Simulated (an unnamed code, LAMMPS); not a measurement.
**A frame of amorphous polyisobutylene (as short chains C22H46) from 460 K (136 atoms) under strain**

How stiff is a frame of amorphous polyisobutylene (as short chains C22H46) from 460 K (136 atoms), and how do its levels respond to strain?

Method: Kohn-Sham DFT, LDA, PAW (set soft_2), plane waves, in the unnamed code.

## 1. Set-up

The cell holds 136 atoms: 44 C and 92 H. Cell: a = 10.871 Å, b = 10.871 Å, c = 10.871 Å, α = 90.0°, β = 90.0°, γ = 90.0°. 2 polyisobutylene chains of 5 units with methyl end groups placed at random, at 0.803 g/cm³; overlaps pushed apart, then 20 ps at 800 K with MMFF94 bonds, angles, torsions, charges and radii (Halgren, J. Comput. Chem. 17, 490 (1996)) in harmonic and 12-6 forms. Snapshot after 30 ps at 460 K and fixed volume.

What the set-up can't give: The network of contacts between molecules at the start is that of the classical potential that made the cell, and needn't be the one that DFT or experiment would give. Only the Γ point is sampled.

## 2. Single point at the start

A single point comes first, to see the forces before anything moves.

The input, input.yaml:

```yaml
crystal:
  lattice:
    - [10.87075, 0.0, 0.0]
    - [0.0, 10.87075, 0.0]
    - [0.0, 0.0, 10.87075]
  atoms:
    - { symbol: C, position: [0.93067, 0.71563, 0.88708] }
    - { symbol: C, position: [0.01959, 0.75363, 0.9859] }
    - { symbol: C, position: [0.00133, 0.72321, 0.12007] }
    - { symbol: C, position: [0.88406, 0.78838, 0.16528] }
    - { symbol: C, position: [0.1044, 0.78251, 0.19776] }
    - { symbol: C, position: [0.99025, 0.58536, 0.1639] }
    - { symbol: C, position: [0.07798, 0.49176, 0.11022] }
    - { symbol: C, position: [0.07147, 0.472, 0.9713] }
    - { symbol: C, position: [0.21145, 0.5342, 0.1423] }
    - { symbol: C, position: [0.06498, 0.36554, 0.17238] }
    - { symbol: C, position: [0.95612, 0.28256, 0.19186] }
    - { symbol: C, position: [0.881, 0.2697, 0.07847] }
    - { symbol: C, position: [0.01104, 0.15442, 0.21374] }
    - { symbol: C, position: [0.89005, 0.34016, 0.30924] }
    - { symbol: C, position: [0.75767, 0.298, 0.35234] }
    - { symbol: C, position: [0.65768, 0.3475, 0.26925] }
    - { symbol: C, position: [0.74445, 0.16359, 0.33819] }
    - { symbol: C, position: [0.72028, 0.34622, 0.48001] }
    - { symbol: C, position: [0.80894, 0.32642, 0.59268] }
    - { symbol: C, position: [0.91701, 0.41086, 0.59323] }
    - { symbol: C, position: [0.849, 0.19218, 0.59702] }
    - { symbol: C, position: [0.73825, 0.35268, 0.71061] }
    - { symbol: H, position: [0.96615, 0.72753, 0.79216] }
    - { symbol: H, position: [0.84236, 0.77757, 0.88795] }
    - { symbol: H, position: [0.90097, 0.62038, 0.9027] }
    - { symbol: H, position: [0.01696, 0.85496, 0.98249] }
    - { symbol: H, position: [0.11115, 0.72419, 0.9566] }
    - { symbol: H, position: [0.88134, 0.77276, 0.27105] }
    - { symbol: H, position: [0.80768, 0.74879, 0.1213] }
    - { symbol: H, position: [0.89184, 0.89228, 0.15443] }
    - { symbol: H, position: [0.09738, 0.74651, 0.2936] }
    - { symbol: H, position: [0.19738, 0.75697, 0.18257] }
    [... 98 atom lines left out ...]
    - { symbol: H, position: [0.78396, 0.72509, 0.63313] }
    - { symbol: H, position: [0.78528, 0.65731, 0.50434] }
    - { symbol: H, position: [0.85879, 0.80702, 0.51865] }
    - { symbol: H, position: [0.65065, 0.86495, 0.7392] }
    - { symbol: H, position: [0.61543, 0.97667, 0.63351] }
    - { symbol: H, position: [0.76218, 0.94176, 0.6597] }
kpoints:
  mp_grid: { grid: [1, 1, 1] }
hamiltonian:
  xc: lda
scf:
  occupations: { method: fixed }
output:
  forces: true
```

On the command line:

```sh
$ dft run input.yaml --threads 4 --pin off --max-ram 8192MiB --backend cpu --events-out ev --progress --plain --runs-dir out
```

Numbers of over 12 decimals in the logs are rounded to 6 here.

Log:

```text
[...]
Pseudopotentials: kind: paw
Pseudopotential: C, paw, valence charge 4, recommended cutoff 420 eV (normal), C.paw
Pseudopotential: H, paw, valence charge 1, recommended cutoff 420 eV (normal), H.paw
[...]
Crystal: 136 atoms, lattice volume = 1284.631 Å³
Basis set: ecut = 420 eV, 25173 PW (Γ)
Bands: 270, of which v1, the nominal top of the filled ones, is band 134 counted from 1 (133 counted from 0)
Symmetry: 1 space group operations
Space group: P1 (ITA 1), of the structure as read, at distance tolerance 1.1e-4 Å
k-points: 1
[...]
Initial density: superposition of atomic densities (neutral atoms: chi_scale 0, normalization atom), corrected by the library's trained network
Initial wavefunctions: pseudopotential atomic-orbital guess
[...]
SCF iter   1: F=—  HF=-12138.435908 eV  |F-HF|=—  |Δ(HF+E_count)|=         —  Δρ=8.66e-3  dr2=6.42e-1  ethr=1.77e-3  ⟨swp⟩=5.0  Hψ=852  notcnv=0  defer=134
preconditioner: auto → Resta (q_TF=auto, 2.101 Å⁻¹)  ε∞=2.2  [insulator: Δε(μ)=4.860 eV  Ē_g=15.301 eV  n_scr=202 (ndim 8)  ℏωp=17.0 eV  f_vac=0.266  ε∞_Penn≈2.2]
SCF iter   2: F=—  HF=-12138.282354 eV  |F-HF|=—  |Δ(HF+E_count)|=   1.54e-1  Δρ=3.71e-3  dr2=1.14e-1  ethr=2.39e-4  ⟨swp⟩=3.0  Hψ=414  notcnv=0  defer=134
SCF iter   3: F=—  HF=-12138.267172 eV  |F-HF|=—  |Δ(HF+E_count)|=   1.52e-2  Δρ=8.73e-4  dr2=1.01e-2  ethr=4.26e-5  ⟨swp⟩=4.0  Hψ=264  notcnv=0  defer=35
automatic band count: iteration 3 solves 171 bands in place of 270: the levels show a gap, and the empty bands left out lie too high to hold charge; the band table lists the bands solved (type scf.n_extra_bands for more)
SCF iter   4: F=—  HF=-12138.270155 eV  |F-HF|=—  |Δ(HF+E_count)|=   2.98e-3  Δρ=1.88e-4  dr2=9.98e-4  ethr=3.78e-6  ⟨swp⟩=3.0  Hψ=276  notcnv=0  defer=35
SCF iter   5: F=—  HF=-12138.271653 eV  |F-HF|=—  |Δ(HF+E_count)|=   1.50e-3  Δρ=9.43e-5  dr2=1.91e-4  ethr=3.72e-7  ⟨swp⟩=3.0  Hψ=248  notcnv=0  defer=35
SCF iter   6: F=—  HF=-12138.272018 eV  |F-HF|=—  |Δ(HF+E_count)|=   3.65e-4  Δρ=2.42e-5  dr2=1.39e-5  ethr=7.14e-8  ⟨swp⟩=3.0  Hψ=272  notcnv=0  defer=35
SCF iter   7: F=—  HF=-12138.270943 eV  |F-HF|=—  |Δ(HF+E_count)|=   1.08e-3  Δρ=1.10e-5  dr2=1.90e-6  ethr=5.17e-9  ⟨swp⟩=2.0  Hψ=304  notcnv=0  defer=35
SCF iter   8: F=—  HF=-12138.270946 eV  |F-HF|=—  |Δ(HF+E_count)|=   2.78e-6  Δρ=3.46e-6  dr2=1.96e-7  ethr=7.09e-10  ⟨swp⟩=2.0  Hψ=272  notcnv=0  defer=35
SCF iter   9: F=-12138.270946 eV  HF=-12138.270946 eV  |F-HF|=5.86e-8  |Δ(HF+E_count)|=   3.98e-7  Δρ=7.24e-7  dr2=1.38e-8  ethr=3.73e-11  ⟨swp⟩=4.0  Hψ=543  notcnv=0
SCF 1 converged in 9 iterations: F = -12138.270946 eV  dr2 = 1.38e-8
[...]
SCF converged after 9 iterations
Free energy (F): -12138.270946 eV
Harris-Foulkes:  -12138.270946 eV  (|F-HF|=5.86e-8)
Internal energy: -12138.270946 eV  (E = F + TS)
E sigma→0 (E₀):  -12138.270946 eV
Fermi energy:    -2.128325 eV
--- Per-component energies (eV) ---
[...]
Σ components = -12138.270946   (vs F -12138.270946, Δ=0.00e0)
--- Forces (eV/Å), atoms counted from 1 ---
  atom   1  C     -2.09475054     0.77169060     0.25584334
  atom   2  C      0.28068064     0.45323204    -0.47932551
  atom   3  C     -0.25275196     0.11680788     1.54023813
  atom   4  C      2.11506896     0.74455439     2.28519917
[...]
atom 136  H      1.97553676     0.62868301    -0.03408423
  max |Σ_I F_I| component: 4.55e-5 eV/Å
```

Wall time 5.1 s (4 threads of Intel Xeon Platinum 8259CL at 2.50GHz (Skylake/Cascade Lake), shared host); peak memory 1.2 GiB.

The column dr2 measures how far the density is from self-consistency, as an energy; F and HF (Harris–Foulkes) agree once it is small.

The r.m.s. force at the start is 0.90 eV/Å.

## 3. Cell and atoms relaxed

Cell and atoms are freed together, to release stress as well as forces.

The input, input.yaml:

```yaml
crystal:
  lattice:
    - [10.87075, 0.0, 0.0]
    - [0.0, 10.87075, 0.0]
    - [0.0, 0.0, 10.87075]
  atoms:
    [... the 136 atom lines of step 2 ...]
kpoints:
  mp_grid: { grid: [1, 1, 1] }
hamiltonian:
  xc: lda
scf:
  occupations: { method: fixed }
output:
  forces: true
relax:
  f_tol: 0.05
  max_steps: 150
  cell: {}
```

Log:

```text
[...]
Crystal: 136 atoms, lattice volume = 1284.631 Å³
Basis set: ecut = 420 eV, 25173 PW (Γ)
Bands: 270, of which v1, the nominal top of the filled ones, is band 134 counted from 1 (133 counted from 0)
Symmetry: 1 space group operations
[...]
k-points: 1
[...]
SCF iter   1: F=—  HF=-12138.435908 eV  |F-HF|=—  |Δ(HF+E_count)|=         —  Δρ=8.66e-3  dr2=6.42e-1  ethr=1.77e-3  ⟨swp⟩=5.0  Hψ=852  notcnv=0  defer=134
[...]
SCF iter   9: F=-12138.270946 eV  HF=-12138.270946 eV  |F-HF|=5.86e-8  |Δ(HF+E_count)|=   3.98e-7  Δρ=7.25e-7  dr2=1.38e-8  ethr=3.73e-11  ⟨swp⟩=4.0  Hψ=543  notcnv=0
SCF 1 converged in 9 iterations: F = -12138.270946 eV  dr2 = 1.38e-8
[...]
relax step   1: F+E_penalty+E_count = -12138.27094598 eV  Δ(F+E_penalty+E_count) = +0.000e0 eV  max|allowed force component| = 3.845e0 eV/Å  Δτ_max = 0.0000 Å  P = +1.158 GPa  Ω = 1284.631 Å³  (9 SCF iters, dr2 threshold 1.00e-7 eV, accepted)
[... from here on, the SCF cycles and remarks between the steps are left out ...]
relax step   2: F+E_penalty+E_count = -12143.74841584 eV  Δ(F+E_penalty+E_count) = -5.477e0 eV  max|allowed force component| = 1.270e0 eV/Å  Δτ_max = 0.1947 Å  P = -0.331 GPa  Ω = 1266.652 Å³  energy of the carried Pulay correction = +4.413e-2 eV  (7 SCF iters, dr2 threshold 1.36e-5 eV, accepted)
relax step   3: F+E_penalty+E_count = -12144.79283247 eV  Δ(F+E_penalty+E_count) = -1.044e0 eV  max|allowed force component| = 7.060e-1 eV/Å  Δτ_max = 0.1937 Å  P = -0.743 GPa  Ω = 1257.337 Å³  energy of the carried Pulay correction = +6.724e-2 eV  (7 SCF iters, dr2 threshold 1.36e-5 eV, accepted)
relax step   4: F+E_penalty+E_count = -12145.15080007 eV  Δ(F+E_penalty+E_count) = -3.580e-1 eV  max|allowed force component| = 1.976e-1 eV/Å  Δτ_max = 0.2000 Å  P = -0.219 GPa  Ω = 1224.754 Å³  energy of the carried Pulay correction = +1.494e-1 eV  (7 SCF iters, dr2 threshold 1.36e-5 eV, accepted)
relax step   5: F+E_penalty+E_count = -12145.26888145 eV  Δ(F+E_penalty+E_count) = -1.181e-1 eV  max|allowed force component| = 1.177e-1 eV/Å  Δτ_max = 0.2000 Å  P = -0.112 GPa  Ω = 1211.047 Å³  energy of the carried Pulay correction = +1.846e-1 eV  (7 SCF iters, dr2 threshold 2.44e-6 eV, accepted)
relax step   6: F+E_penalty+E_count = -12145.33079155 eV  Δ(F+E_penalty+E_count) = -6.191e-2 eV  max|allowed force component| = 5.133e-1 eV/Å  Δτ_max = 0.1927 Å  P = -0.130 GPa  Ω = 1201.802 Å³  energy of the carried Pulay correction = +2.086e-1 eV  (7 SCF iters, dr2 threshold 8.66e-7 eV, accepted)
relax step   7: F+E_penalty+E_count = -12145.40563872 eV  Δ(F+E_penalty+E_count) = -7.485e-2 eV  max|allowed force component| = 7.135e-2 eV/Å  Δτ_max = 0.2000 Å  P = -0.030 GPa  Ω = 1197.496 Å³  energy of the carried Pulay correction = +2.198e-1 eV  (6 SCF iters, dr2 threshold 1.36e-5 eV, accepted)
relax step   8: F+E_penalty+E_count = -12145.42169231 eV  Δ(F+E_penalty+E_count) = -1.605e-2 eV  max|allowed force component| = 7.457e-1 eV/Å  Δτ_max = 0.1969 Å  P = -0.209 GPa  Ω = 1190.354 Å³  energy of the carried Pulay correction = +2.385e-1 eV  (8 SCF iters, dr2 threshold 3.18e-7 eV, rejected (line search))
relax step   9: F+E_penalty+E_count = -12145.43692500 eV  Δ(F+E_penalty+E_count) = -3.129e-2 eV  max|allowed force component| = 4.871e-2 eV/Å  Δτ_max = 0.0985 Å  P = -0.014 GPa  Ω = 1193.564 Å³  energy of the carried Pulay correction = +2.301e-1 eV  (10 SCF iters, accepted)
relax step  10: F+E_penalty+E_count = -12145.46320047 eV  Δ(F+E_penalty+E_count) = -2.628e-2 eV  max|allowed force component| = 1.403e-1 eV/Å  Δτ_max = 0.0968 Å  P = -0.054 GPa  Ω = 1190.450 Å³  energy of the carried Pulay correction = +2.383e-1 eV  (10 SCF iters, accepted)
relax step  11: F+E_penalty+E_count = -12145.49573198 eV  Δ(F+E_penalty+E_count) = -3.253e-2 eV  max|allowed force component| = 2.017e-1 eV/Å  Δτ_max = 0.1464 Å  P = -0.131 GPa  Ω = 1185.624 Å³  energy of the carried Pulay correction = +2.510e-1 eV  (7 SCF iters, dr2 threshold 1.23e-6 eV, accepted)
relax step  12: F+E_penalty+E_count = -12145.51328543 eV  Δ(F+E_penalty+E_count) = -1.755e-2 eV  max|allowed force component| = 7.039e-2 eV/Å  Δτ_max = 0.0699 Å  P = -0.037 GPa  Ω = 1182.495 Å³  energy of the carried Pulay correction = +2.593e-1 eV  (6 SCF iters, dr2 threshold 2.54e-6 eV, accepted)
relax step  13: F+E_penalty+E_count = -12145.52904717 eV  Δ(F+E_penalty+E_count) = -1.576e-2 eV  max|allowed force component| = 1.640e-1 eV/Å  Δτ_max = 0.1017 Å  P = -0.089 GPa  Ω = 1178.902 Å³  energy of the carried Pulay correction = +2.688e-1 eV  (8 SCF iters, dr2 threshold 3.10e-7 eV, accepted)
relax step  14: F+E_penalty+E_count = -12145.53241804 eV  Δ(F+E_penalty+E_count) = -3.371e-3 eV  max|allowed force component| = 2.044e-1 eV/Å  Δτ_max = 0.0586 Å  P = +0.027 GPa  Ω = 1178.844 Å³  energy of the carried Pulay correction = +2.689e-1 eV  (6 SCF iters, dr2 threshold 1.68e-6 eV, accepted)
[...]
relax step  29: F+E_penalty+E_count = -12145.56355122 eV  Δ(F+E_penalty+E_count) = -2.187e-2 eV  max|allowed force component| = 8.787e-2 eV/Å  Δτ_max = 0.1954 Å  P = +0.013 GPa  Ω = 1101.147 Å³  energy of the carried Pulay correction = +9.381e-2 eV  (8 SCF iters, dr2 threshold 3.07e-7 eV, accepted)
relax step  30: F+E_penalty+E_count = -12145.57900303 eV  Δ(F+E_penalty+E_count) = -1.545e-2 eV  max|allowed force component| = 2.190e-1 eV/Å  Δτ_max = 0.1909 Å  P = -0.192 GPa  Ω = 1099.324 Å³  energy of the carried Pulay correction = +9.814e-2 eV  (7 SCF iters, dr2 threshold 4.83e-7 eV, accepted)
relax step  31: F+E_penalty+E_count = -12145.60768782 eV  Δ(F+E_penalty+E_count) = -2.868e-2 eV  max|allowed force component| = 2.508e-1 eV/Å  Δτ_max = 0.1937 Å  P = -0.159 GPa  Ω = 1091.646 Å³  energy of the carried Pulay correction = +1.161e-1 eV  (7 SCF iters, dr2 threshold 3.00e-6 eV, accepted)
relax step  32: F+E_penalty+E_count = -12145.27869323 eV  Δ(F+E_penalty+E_count) = +3.290e-1 eV  max|allowed force component| = 1.086e0 eV/Å  Δτ_max = 0.1924 Å  P = +1.394 GPa  Ω = 1094.784 Å³  energy of the carried Pulay correction = +1.090e-1 eV  (7 SCF iters, dr2 threshold 3.93e-6 eV, rejected (line search))
relax step  33: F+E_penalty+E_count = -12145.63299304 eV  Δ(F+E_penalty+E_count) = -2.531e-2 eV  max|allowed force component| = 5.748e-2 eV/Å  Δτ_max = 0.0779 Å  P = +0.012 GPa  Ω = 1089.445 Å³  energy of the carried Pulay correction = +1.212e-1 eV  (11 SCF iters, accepted)
relax step  34: F+E_penalty+E_count = -12145.64369330 eV  Δ(F+E_penalty+E_count) = -1.070e-2 eV  max|allowed force component| = 5.040e-2 eV/Å  Δτ_max = 0.0966 Å  P = -0.014 GPa  Ω = 1087.549 Å³  energy of the carried Pulay correction = +1.255e-1 eV  (7 SCF iters, dr2 threshold 2.06e-7 eV, accepted)
relax step  35: F+E_penalty+E_count = -12145.65547613 eV  Δ(F+E_penalty+E_count) = -1.178e-2 eV  max|allowed force component| = 8.479e-2 eV/Å  Δτ_max = 0.1469 Å  P = -0.065 GPa  Ω = 1084.836 Å³  energy of the carried Pulay correction = +1.316e-1 eV  (8 SCF iters, dr2 threshold 1.59e-7 eV, accepted)
relax step  36: F+E_penalty+E_count = -12145.65989328 eV  Δ(F+E_penalty+E_count) = -4.417e-3 eV  max|allowed force component| = 4.727e-2 eV/Å  Δτ_max = 0.0540 Å  P = -0.044 GPa  Ω = 1084.745 Å³  energy of the carried Pulay correction = +1.319e-1 eV  (7 SCF iters, dr2 threshold 4.49e-7 eV, accepted)
relax step  37: F+E_penalty+E_count = -12145.66416629 eV  Δ(F+E_penalty+E_count) = -4.273e-3 eV  max|allowed force component| = 3.571e-2 eV/Å  Δτ_max = 0.0670 Å  P = -0.060 GPa  Ω = 1084.268 Å³  energy of the carried Pulay correction = +1.329e-1 eV  (8 SCF iters, dr2 threshold 1.67e-8 eV, accepted)
relax step  38: F+E_penalty+E_count = -12145.66678627 eV  Δ(F+E_penalty+E_count) = -2.620e-3 eV  max|allowed force component| = 3.533e-2 eV/Å  Δτ_max = 0.0552 Å  P = -0.030 GPa  Ω = 1084.139 Å³  energy of the carried Pulay correction = +1.332e-1 eV  (8 SCF iters, dr2 threshold 1.64e-8 eV, accepted)
relax step  39: F+E_penalty+E_count = -12145.54894751 eV  Δ(F+E_penalty+E_count) = +1.178e-1 eV  max|allowed force component| = 3.319e-2 eV/Å  Δτ_max = 0.0000 Å  P = -0.062 GPa  Ω = 1084.139 Å³  stress off target by 1.07e-1 GPa  SCF on the basis re-selected at this cell (its energy is not comparable with the rows above)  (5 SCF iters)
relax step  40: F+E_penalty+E_count = -12145.57169085 eV  Δ(F+E_penalty+E_count) = -2.274e-2 eV  max|allowed force component| = 2.884e-2 eV/Å  Δτ_max = 0.0640 Å  P = +0.009 GPa  Ω = 1077.262 Å³  energy of the carried Pulay correction = +1.950e-2 eV  (8 SCF iters, dr2 threshold 2.89e-8 eV, accepted)
relax step  41: F+E_penalty+E_count = -12145.54635538 eV  Δ(F+E_penalty+E_count) = +2.534e-2 eV  max|allowed force component| = 2.852e-2 eV/Å  Δτ_max = 0.0000 Å  P = -0.011 GPa  Ω = 1077.262 Å³  stress off target by 2.91e-2 GPa  SCF on the basis re-selected at this cell (its energy is not comparable with the rows above)  (4 SCF iters)
[...]
SCF converged after 4 iterations
Free energy (F): -12145.546355 eV
[...]
Internal energy: -12145.546355 eV  (E = F + TS)
E sigma→0 (E₀):  -12145.546355 eV
Fermi energy:    -1.308549 eV
[...]
--- Forces (eV/Å), atoms counted from 1 ---
  atom   1  C     -0.01122066    -0.00110768    -0.00534524
  atom   2  C      0.00423380    -0.00588697     0.00080965
  atom   3  C     -0.00548256     0.01745881    -0.00291631
  atom   4  C     -0.00006198    -0.00802096     0.02357130
  atom   5  C      0.00600430    -0.00728792     0.00692925
  atom   6  C      0.00326547     0.00149880     0.00385201
  atom   7  C      0.00697193     0.00455546     0.00257915
  atom   8  C     -0.00695158     0.00228311     0.00575612
  atom   9  C      0.00435156     0.01327703     0.01214020
  atom  10  C     -0.00191789    -0.00773349    -0.00540864
  atom  11  C     -0.00355009     0.00348026     0.00885898
  atom  12  C      0.01714937     0.00512491    -0.01408142
  atom  13  C      0.00182236     0.00168825     0.00047867
  atom  14  C      0.00848753    -0.00728506    -0.00111837
[...]
atom 135  H      0.00469353    -0.00059772    -0.00059968
  atom 136  H     -0.00490309    -0.00548355     0.00581035
  max |Σ_I F_I| component: 5.07e-6 eV/Å
--- Stress (GPa, compression-positive) ---
       -0.010840      -0.012726      -0.006054
       -0.012726      -0.008903       0.017180
       -0.006054       0.017180      -0.012233
  P = ⅓ Tr σ = -0.0107 GPa (-0.107 kbar)
--- Relaxed structure (37 steps of the walk, 35 accepted, 4 SCFs on fresh bases) ---
  F+E_penalty+E_count = -12145.54635538 eV   max|allowed force component| = 2.852e-2 eV/Å   (the final SCF, on the basis selected at the relaxed cell)
  cell:  # Å, volume = 1077.2621 Å³
    - [10.234956, -0.289638, -0.301849]
    - [-0.289638, 10.303518, 0.069782]
    - [-0.301849, 0.069782, 10.232669]
  atoms:
    - { symbol: C, position: [0.784757, 0.660188, 0.964577] }
    - { symbol: C, position: [-0.084914, 0.736052, 0.974412] }
    - { symbol: C, position: [-0.010486, 0.733873, 0.108398] }
    - { symbol: C, position: [0.903501, 0.787449, 0.208819] }
[...]
- { symbol: H, position: [0.732722, 0.993993, 0.566025] }
```

Wall time 2.7 min (4 threads); peak memory 1.2 GiB; 10 min of CPU time.

The relaxation converged after 37 steps, with a largest force component of 0.029 eV/Å.

[end of part 1 of 3]

[Logs are printed without paths, hosts, clocks, repeated set-up lines and the standing remarks that a program may print on its own settings, such as how far it seeks lower states.]

[Hosts, paths, dates, database ids (printed as entryN), source tags and the programs' standing remarks are cut or masked in the printed files.]

[The MMFF94 radii named for the starting cell were scaled by 0.96; in molecules described by MMFF94, hydrogen bound to N, O or S took a small fixed 12-6 site in their place.]
